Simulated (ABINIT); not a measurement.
**MgF2 (Sellaite): one start, several treatments of the self-energy**

Aim: compare treatments of exchange, screening and correlation for the gap of MgF2 (Sellaite).

Program: ABINIT 10.8.3. Level of theory: PBE and many-body steps on it, plane waves. Results are calculated unless marked as measured.

### Step 1. Starting point

The structure is tetragonal, space group P4_2/mnm (No. 136). The conventional cell has a = 4.625 Å, b = 4.625 Å, c = 3.052 Å, α = 90.00°, β = 90.00°, γ = 90.00°. Mg has 6 F at 1.98 to 2.00 Å nearest. F has 3 Mg at 1.98 to 2.00 Å nearest. Farther neighbours and most contacts between anions are not listed.

The cell and positions come from the Crystallography Open Database and are kept as given unless a step says otherwise.

### Step 2. Empty states on the mesh, 4×4×4 mesh, 100 bands

This step: ABINIT 10.8.3; DFT, PBE, plane waves, norm-conserving pseudopotentials.

The sums over transitions need many empty states on a uniform mesh; this step solves for them.

Input file run.abi:

```
acell 3*1.0 Angstrom
rprim 
  4.625000000000 0.000000000000 0.000000000000
  0.000000000000 4.625000000000 0.000000000000
  0.000000000000 0.000000000000 3.052000000000
ntypat 2
znucl 12 9
natom 6
typat 1 1 2 2 2 2
xred 
  0.000000000000 0.000000000000 0.000000000000
  0.500000000000 0.500000000000 0.500000000000
  0.303000000000 0.303000000000 0.000000000000
  0.197000000000 0.803000000000 0.500000000000
  0.697000000000 0.697000000000 0.000000000000
  0.803000000000 0.197000000000 0.500000000000
pp_dirpath "pseudos"
pseudos "Mg.upf, F.upf"
ecut 38
ngkpt 4 4 4
nshiftk 1
shiftk 0 0 0
kptopt 1
chksymbreak 0
iscf -2
irdden 1
istwfk *1
nband 100
nbdbuf 8
tolwfr 1e-09
nstep 60
prtvol 0
indata_prefix "in"
outdata_prefix "out"
tmpdata_prefix "tmp"
```

Command:

```console
$ OMP_NUM_THREADS=1 mpirun -n 8 abinit run.abi > log
```

Numbers of over 12 decimals in the logs are rounded to 6 here.

What it wrote:

```text
.Version 10.8.3 of ABINIT. v10.8.2 released Aug 2026.

 Symmetries : space group P4_2/m n m (#136); Bravais tP (primitive tetrag.)
[... echo of the input left out ...]
== DATASET  1 ==================================================================
-   mpi_nproc: 8, omp_nthreads: 1 (-1 if OMP is not activated)

--- !DatasetInfo
iteration_state: {dtset: 1, }
dimensions: {natom: 6, nkpt: 18, mband: 100, nsppol: 1, nspinor: 1, nspden: 1, mpw: 4960, }
cutoff_energies: {ecut:  38.0, pawecutdg:  -1.0, }
[...]
1.90051    1.91199    1.92231    2.03189    2.03189    2.03891    2.05574    2.10029
   2.10235    2.16837    2.20476    2.20476    2.25211    2.25936    2.25936    2.31655
   2.33657    2.36492    2.36568    2.38064
 prteigrs : prtvol=0 or 1, do not print more k-points.

== END DATASET(S) ==============================================================
================================================================================

 -outvars: echo values of variables after computation  --------
            nband         100
             nkpt          18
          spgroup         136
 [... the other variables as echoed above ...]

 Calculation completed.
```

Run time: 45 s. Hardware: 8 MPI ranks of AMD EPYC 7R43, shared host; peak memory 0.73 GiB.

Numbers from this step:

```yaml
gap: 7.152 eV
k_of_the_valence_top: 0, 0, 0
k_of_the_conduction_bottom: 0, 0, 0
least_direct_gap: 7.152 eV
k_points_computed: 18
lowest_point_of_the_top_converged_band_above_the_valence_top: 55.7058 eV
```

On this mesh the gap is 7.152 eV.

The density comes from a self-consistent run that is not shown.

### Step 3. Screening, 4×4×4 mesh, 92 bands, screening to 122.5 eV

The RPA dielectric matrix is built and inverted for each q.

This step: RPA screening on PBE, plane waves, norm-conserving pseudopotentials.

Changes to run.abi since step 2:

```diff
@@ -24,10 +24,11 @@
 chksymbreak 0
-iscf -2
-irdden 1
 istwfk *1
-nband 100
-nbdbuf 8
-tolwfr 1e-09
-nstep 60
-prtvol 0
+occopt 1
+irdwfk 1
+optdriver 3
+nband 92
+ecuteps 4.5
+inclvkb 2
+awtr 1
+symchi 1
 indata_prefix "in"
```

What it wrote:

```text
.Version 10.8.3 of ABINIT. v10.8.2 released Aug 2026.

 Symmetries : space group P4_2/m n m (#136); Bravais tP (primitive tetrag.)
[... echo of the input left out ...]
== DATASET  1 ==================================================================
-   mpi_nproc: 8, omp_nthreads: 1 (-1 if OMP is not activated)

--- !DatasetInfo
iteration_state: {dtset: 1, }
dimensions: {natom: 6, nkpt: 18, mband: 92, nsppol: 1, nspinor: 1, nspden: 1, mpw: 4960, }
cutoff_energies: {ecut:  38.0, pawecutdg:  -1.0, }
electrons: {nelect:   4.80000000E+01, charge:   0.00000000E+00, occopt:   1.00000000E+00, tsmear:   1.00000000E-02, }

 SCREENING: Calculation of the susceptibility and dielectric matrices

 Based on a program developped by R.W. Godby, V. Olevano, G. Onida, and L. Reining.
 Incorporated in ABINIT by V. Olevano, G.-M. Rignanese, and M. Torrent.
.Using double precision arithmetic ; gwpc =  8

[... cell and pseudopotentials left out ...]
--------------------------------------------------------------------------------

 ==== K-mesh for the wavefunctions ====
 Number of points in the irreducible wedge :    18
[... list of points left out ...]
 Together with 16 symmetry operations and time-reversal symmetry
 yields    64 points in the full Brillouin Zone.

 ==== Q-mesh for the screening function ====
 Number of points in the irreducible wedge :    18
[... list of points left out ...]
 Together with 16 symmetry operations and time-reversal symmetry
 yields    64 points in the full Brillouin Zone.

 setmesh: FFT mesh size selected  =    36x   36x   24
          total number of points  =        31104

 vcoul_init : cutoff-mode = AUXILIARY_FUNCTION
 q-points for optical limit:   1
     1)      0.000010    0.000020    0.000030

- screening: taking advantage of time-reversal symmetry
- Maximum band index for partially occupied states nbvw = 24
- Remaining bands to be divided among processors   nbcw = 68
- Number of bands treated by each node ~8

 Number of electrons calculated from density =   48.0000; Expected =   48.0000
 average of density, n =  0.108952
 r_s =    1.2988
 omega_plasma =   31.8401 [eV]

 calculating chi0 at frequencies [eV] :
  1    0.000000E+00    0.000000E+00
  2    0.000000E+00    3.184006E+01

--------------------------------------------------------------------------------
  q-point number  1        q = ( 0.000000, 0.000000, 0.000000) [r.l.u.]
--------------------------------------------------------------------------------
[... chi0 elements left out ...]
 For q-point:  0.000010 0.000020 0.000030
  dielectric constant =   1.9379
  dielectric constant without local fields =   2.0272

  Average fulfillment of the sum rule on Im[epsilon] for q-point    1 :     38.12  [%]
[... wings left out ...]
  q-point number  2        q = ( 0.250000, 0.000000, 0.000000) [r.l.u.]
--------------------------------------------------------------------------------
[... chi0 elements left out ...]
  Average fulfillment of the sum rule on Im[epsilon] for q-point    2 :     49.66  [%]

 [... 16 further q-points ...]
```

Run time: 1.8 min. Hardware: 8 MPI ranks; peak memory 3.3 GiB; 14 min of CPU time.

This step gave:

```yaml
eps_infinity_with_local_fields_on_this_mesh_along_the_program_s_q_direction: 1.938
the_same_without_local_fields: 2.027
plasma_frequency: 31.84 eV
plane_waves_in_the_screening_matrix: 197
```

Local fields lower ε∞ by 4 %. On a Γ-centred mesh this coarse the value itself is usually too large, while a short band sum pulls it down.

### Step 4. G0W0, Godby-Needs plasmon pole

The self-energy is evaluated for the states that the input lists, and the levels follow from it, in one-shot runs by the linearised quasiparticle equation.

This step: G0W0 on PBE, plane waves, norm-conserving pseudopotentials.

Changes to run.abi since step 3:

```diff
@@ -27,8 +27,15 @@
 irdwfk 1
-optdriver 3
+optdriver 4
 nband 92
+gwcalctyp 0
+ecutsigx 38
+symsigma 1
+nkptgw 1
+kptgw 
+  0.0000000000 0.0000000000 0.0000000000
+bdgw 
+  22 27
 ecuteps 4.5
-inclvkb 2
-awtr 1
-symchi 1
+irdscr 1
+ppmodel 1
 indata_prefix "in"
```

What it wrote:

```text
.Version 10.8.3 of ABINIT. v10.8.2 released Aug 2026.

 Symmetries : space group P4_2/m n m (#136); Bravais tP (primitive tetrag.)
[... echo of the input left out ...]
== DATASET  1 ==================================================================
-   mpi_nproc: 8, omp_nthreads: 1 (-1 if OMP is not activated)

--- !DatasetInfo
iteration_state: {dtset: 1, }
dimensions: {natom: 6, nkpt: 18, mband: 92, nsppol: 1, nspinor: 1, nspden: 1, mpw: 4960, }
cutoff_energies: {ecut:  38.0, pawecutdg:  -1.0, }
electrons: {nelect:   4.80000000E+01, charge:   0.00000000E+00, occopt:   1.00000000E+00, tsmear:   1.00000000E-02, }

 SIGMA: Calculation of the GW corrections

 Based on a program developped by R.W. Godby, V. Olevano, G. Onida, and L. Reining.
 Incorporated in ABINIT by V. Olevano, G.-M. Rignanese, and M. Torrent.
.Using double precision arithmetic ; gwpc =  8

[... cell and pseudopotentials left out ...]
--------------------------------------------------------------------------------

 ==== K-mesh for the wavefunctions ====
 Number of points in the irreducible wedge :    18
[... list of points left out ...]
 Together with 16 symmetry operations and time-reversal symmetry
 yields    64 points in the full Brillouin Zone.

 ==== Q-mesh for screening function ====
 Number of points in the irreducible wedge :    18
[... list of points left out ...]
 Together with 16 symmetry operations and time-reversal symmetry
 yields    64 points in the full Brillouin Zone.

 vcoul_init : cutoff-mode = AUXILIARY_FUNCTION
 q-points for optical limit:   1
     1)      0.000010    0.000020    0.000030
 setmesh: FFT mesh size selected  =    50x   50x   36
          total number of points  =        90000

 Number of electrons calculated from density =   48.0000; Expected =   48.0000
 average of density, n =  0.108952
 r_s =    1.2988
 omega_plasma =   31.8401 [eV]

 === KS Band Gaps ===
  >>>> For spin  1
   Minimum direct gap =   7.1515 [eV], located at k-point      :   0.0000  0.0000  0.0000
   Fundamental gap    =   7.1515 [eV], Top of valence bands at :   0.0000  0.0000  0.0000
                                       Bottom of conduction at :   0.0000  0.0000  0.0000
 SIGMA fundamental parameters:
 PLASMON POLE MODEL  1
 number of plane-waves for SigmaX                 4905
 number of plane-waves for SigmaC and W            197
 number of plane-waves for wavefunctions          4905
 number of bands                                    92
 number of independent spin polarizations            1
 number of spinorial components                      1
 number of k-points in IBZ                          18
 number of q-points in IBZ                          18
 number of symmetry operations                      16
 number of k-points in BZ                           64
 number of q-points in BZ                           64
 number of frequencies for dSigma/dE                 9
 frequency step for dSigma/dE [eV]                0.25
 number of omega for Sigma on real axis              0
 max omega for Sigma on real axis  [eV]           0.00
 zcut for avoiding poles [eV]                     0.10

 EPSILON^-1 parameters (SCR file):
 dimension of the eps^-1 matrix on file            197
 dimension of the eps^-1 matrix used               197
 number of plane-waves for wavefunctions          4905
 number of bands                                    92
 number of q-points in IBZ                          18
 number of frequencies                               2
 number of real frequencies                          1
 number of imag frequencies                          1

 matrix elements of self-energy operator (all in [eV])

 Perturbative Calculation

--- !SelfEnergy_ee
iteration_state: {dtset: 1, }
kpoint     : [   0.000,    0.000,    0.000, ]
spin       : 1
KS_gap     :    7.151
QP_gap     :   11.162
Delta_QP_KS:    4.011
data: !SigmaeeData |
     Band     E0 <VxcDFT>   SigX SigC(E0)      Z dSigC/dE  Sig(E)    E-E0       E
       22  -0.260 -23.179 -30.856   4.844   0.837  -0.195 -25.550  -2.370  -2.630
       23  -0.260 -23.179 -30.856   4.844   0.837  -0.195 -25.550  -2.370  -2.630
       24   0.068 -23.230 -31.033   4.945   0.835  -0.197 -25.617  -2.387  -2.319
       25   7.219 -11.043  -6.580  -2.662   0.901  -0.109  -9.420   1.624   8.843
       26  12.373 -10.209  -5.029  -2.939   0.900  -0.111  -8.192   2.017  14.390
       27  12.373 -10.209  -5.029  -2.939   0.900  -0.111  -8.192   2.017  14.390

== END DATASET(S) ==============================================================
================================================================================

 -outvars: echo values of variables after computation  --------
           etotal      0.0000000000E+00
            nband          92
             nkpt          18
          spgroup         136
 [... the other variables as echoed above ...]

 Calculation completed.
```

The job ended after 13 s (8 MPI ranks; peak memory 2 GiB; 1.7 min of CPU time).

This step gave:

```yaml
g0w0_gap_on_the_points_computed: 11.16 eV
starting_gap_on_the_mesh: 7.152 eV
k_of_the_valence_top: 0, 0, 0
k_of_the_conduction_bottom: 0, 0, 0
z_at_the_valence_top: 0.835
z_at_the_conduction_bottom: 0.901
least_direct_g0w0_gap_on_the_computed_points: 11.16 eV
```

The gap on the mesh goes from 7.15 eV to 11.16 eV, a correction of +4.01 eV.

### Step 5. G0W0, Hybertsen-Louie plasmon pole

Changes to run.abi since step 4:

```diff
@@ -39,3 +39,3 @@
 irdscr 1
-ppmodel 1
+ppmodel 2
 indata_prefix "in"
```

What it wrote:

```text
.Version 10.8.3 of ABINIT. v10.8.2 released Aug 2026.

 Symmetries : space group P4_2/m n m (#136); Bravais tP (primitive tetrag.)
[... echo of the input left out ...]
== DATASET  1 ==================================================================
-   mpi_nproc: 8, omp_nthreads: 1 (-1 if OMP is not activated)

--- !DatasetInfo
iteration_state: {dtset: 1, }
dimensions: {natom: 6, nkpt: 18, mband: 92, nsppol: 1, nspinor: 1, nspden: 1, mpw: 4960, }
cutoff_energies: {ecut:  38.0, pawecutdg:  -1.0, }
electrons: {nelect:   4.80000000E+01, charge:   0.00000000E+00, occopt:   1.00000000E+00, tsmear:   1.00000000E-02, }

 SIGMA: Calculation of the GW corrections

 Based on a program developped by R.W. Godby, V. Olevano, G. Onida, and L. Reining.
 Incorporated in ABINIT by V. Olevano, G.-M. Rignanese, and M. Torrent.
.Using double precision arithmetic ; gwpc =  8

[... cell and pseudopotentials left out ...]
--------------------------------------------------------------------------------

 ==== K-mesh for the wavefunctions ====
 Number of points in the irreducible wedge :    18
[... list of points left out ...]
 Together with 16 symmetry operations and time-reversal symmetry
 yields    64 points in the full Brillouin Zone.

 ==== Q-mesh for screening function ====
 Number of points in the irreducible wedge :    18
[... list of points left out ...]
 Together with 16 symmetry operations and time-reversal symmetry
 yields    64 points in the full Brillouin Zone.

 vcoul_init : cutoff-mode = AUXILIARY_FUNCTION
 q-points for optical limit:   1
     1)      0.000010    0.000020    0.000030
 setmesh: FFT mesh size selected  =    50x   50x   36
          total number of points  =        90000

 Number of electrons calculated from density =   48.0000; Expected =   48.0000
[...]
number of k-points in BZ                           64
 number of q-points in BZ                           64
 number of frequencies for dSigma/dE                 9
 frequency step for dSigma/dE [eV]                0.25
 number of omega for Sigma on real axis              0
 max omega for Sigma on real axis  [eV]           0.00
 zcut for avoiding poles [eV]                     0.10

 EPSILON^-1 parameters (SCR file):
 dimension of the eps^-1 matrix on file            197
 dimension of the eps^-1 matrix used               197
 number of plane-waves for wavefunctions          4905
 number of bands                                    92
 number of q-points in IBZ                          18
 number of frequencies                               2
 number of real frequencies                          1
 number of imag frequencies                          1

 matrix elements of self-energy operator (all in [eV])

 Perturbative Calculation

--- !SelfEnergy_ee
iteration_state: {dtset: 1, }
kpoint     : [   0.000,    0.000,    0.000, ]
spin       : 1
KS_gap     :    7.151
QP_gap     :   11.657
Delta_QP_KS:    4.506
data: !SigmaeeData |
     Band     E0 <VxcDFT>   SigX SigC(E0)      Z dSigC/dE  Sig(E)    E-E0       E
       22  -0.260 -23.179 -30.856   4.318   0.900  -0.111 -26.203  -3.024  -3.283
       23  -0.260 -23.179 -30.856   4.318   0.900  -0.111 -26.203  -3.024  -3.283
       24   0.068 -23.230 -31.033   4.394   0.900  -0.112 -26.297  -3.068  -3.000
       25   7.219 -11.043  -6.580  -2.925   0.935  -0.070  -9.605   1.438   8.657
       26  12.373 -10.209  -5.029  -3.099   0.935  -0.070  -8.264   1.945  14.318
       27  12.373 -10.209  -5.029  -3.099   0.935  -0.070  -8.264   1.945  14.318

== END DATASET(S) ==============================================================
================================================================================

 -outvars: echo values of variables after computation  --------
           etotal      0.0000000000E+00
            nband          92
             nkpt          18
          spgroup         136
 [... the other variables as echoed above ...]

 Calculation completed.
```

It took 13 s on 8 MPI ranks; peak memory 2 GiB.

This step gave:

```yaml
g0w0_gap_on_the_points_computed: 11.66 eV
starting_gap_on_the_mesh: 7.152 eV
k_of_the_valence_top: 0, 0, 0
k_of_the_conduction_bottom: 0, 0, 0
z_at_the_valence_top: 0.9
z_at_the_conduction_bottom: 0.935
least_direct_g0w0_gap_on_the_computed_points: 11.66 eV
```

Against G0W0 in ABINIT (4×4×4 mesh, 92 bands, screening to 122.5 eV, Godby-Needs plasmon pole), the gap moves by +0.495 eV.

### Step 6. G0W0, von der Linden-Horsch plasmon pole

Changes to run.abi since step 5:

```diff
@@ -39,3 +39,3 @@
 irdscr 1
-ppmodel 2
+ppmodel 3
 indata_prefix "in"
```

What it wrote:

```text
.Version 10.8.3 of ABINIT. v10.8.2 released Aug 2026.

 Symmetries : space group P4_2/m n m (#136); Bravais tP (primitive tetrag.)
[... echo of the input left out ...]
== DATASET  1 ==================================================================
-   mpi_nproc: 8, omp_nthreads: 1 (-1 if OMP is not activated)

--- !DatasetInfo
iteration_state: {dtset: 1, }
dimensions: {natom: 6, nkpt: 18, mband: 92, nsppol: 1, nspinor: 1, nspden: 1, mpw: 4960, }
cutoff_energies: {ecut:  38.0, pawecutdg:  -1.0, }
[...]
25   7.219 -11.043  -6.580  -2.863   0.941  -0.063  -9.538   1.505   8.725
       26  12.373 -10.209  -5.029  -3.108   0.943  -0.061  -8.256   1.952  14.325
       27  12.373 -10.209  -5.029  -3.108   0.943  -0.061  -8.256   1.952  14.325

== END DATASET(S) ==============================================================
================================================================================

 -outvars: echo values of variables after computation  --------
           etotal      0.0000000000E+00
            nband          92
             nkpt          18
          spgroup         136
 [... the other variables as echoed above ...]

 Calculation completed.
```

The job ended after 10 s (8 MPI ranks; peak memory 1.7 GiB; 79 s of CPU time).

This step gave:

| Item | Value |
| --- | --- |
| G0W0 gap on the points computed | 11.31 eV |
| starting gap on the mesh | 7.152 eV |
| k of the valence top | 0, 0, 0 |
| k of the conduction bottom | 0, 0, 0 |
| least direct G0W0 gap on the computed points | 11.31 eV |

Against G0W0 in ABINIT (4×4×4 mesh, 92 bands, screening to 122.5 eV, Godby-Needs plasmon pole), the gap moves by +0.153 eV.

### Step 7. G0W0, Engel-Farid plasmon pole

Changes to run.abi since step 6:

```diff
@@ -39,3 +39,3 @@
 irdscr 1
-ppmodel 3
+ppmodel 4
 indata_prefix "in"
```

What it wrote:

```text
.Version 10.8.3 of ABINIT. v10.8.2 released Aug 2026.

 Symmetries : space group P4_2/m n m (#136); Bravais tP (primitive tetrag.)
[... echo of the input left out ...]
== DATASET  1 ==================================================================
-   mpi_nproc: 8, omp_nthreads: 1 (-1 if OMP is not activated)

--- !DatasetInfo
iteration_state: {dtset: 1, }
dimensions: {natom: 6, nkpt: 18, mband: 92, nsppol: 1, nspinor: 1, nspden: 1, mpw: 4960, }
cutoff_energies: {ecut:  38.0, pawecutdg:  -1.0, }
[...]
25   7.219 -11.043  -6.580  -2.753   0.913  -0.095  -9.482   1.561   8.781
       26  12.373 -10.209  -5.029  -3.005   0.913  -0.095  -8.223   1.985  14.358
       27  12.373 -10.209  -5.029  -3.005   0.913  -0.095  -8.223   1.985  14.358

== END DATASET(S) ==============================================================
================================================================================

 -outvars: echo values of variables after computation  --------
           etotal      0.0000000000E+00
            nband          92
             nkpt          18
          spgroup         136
 [... the other variables as echoed above ...]

 Calculation completed.
```

Elapsed: 11 s, on 8 MPI ranks; peak memory 1.7 GiB; 81 s of CPU time.

This step gave:

```
G0W0 gap on the points computed              : 11.17 eV
starting gap on the mesh                     : 7.152 eV
k of the valence top                         : 0, 0, 0
k of the conduction bottom                   : 0, 0, 0
least direct G0W0 gap on the computed points : 11.17 eV
```

Against G0W0 in ABINIT (4×4×4 mesh, 92 bands, screening to 122.5 eV, Godby-Needs plasmon pole), the gap moves by +0.004 eV.

(Continued in part 2 of 2.)

[Paths, hosts, dates, memory and timing lines, banners, echoed tables and standing remarks are left out of the program output.]

[Logs are printed without paths, hosts, clocks, repeated set-up lines and the standing remarks that a program may print on its own settings, such as how far it seeks lower states.]

[Runs of the session that timed out or met a known fault of the program may be left out.]

[Hosts, paths, dates, database ids (printed as entryN), source tags and the programs' standing remarks are cut or masked in the printed files.]

[G0W0 gaps are taken among the corrected bands and points alone; a level outside them can change the order at an edge.]

[Where the unnamed code stands beside ABINIT at settings called matched, ABINIT's density can come from a denser mesh and the files from another edition; pairs whose starting gaps differed by over 0.03 eV were left out, so agreement reads better than it is.]
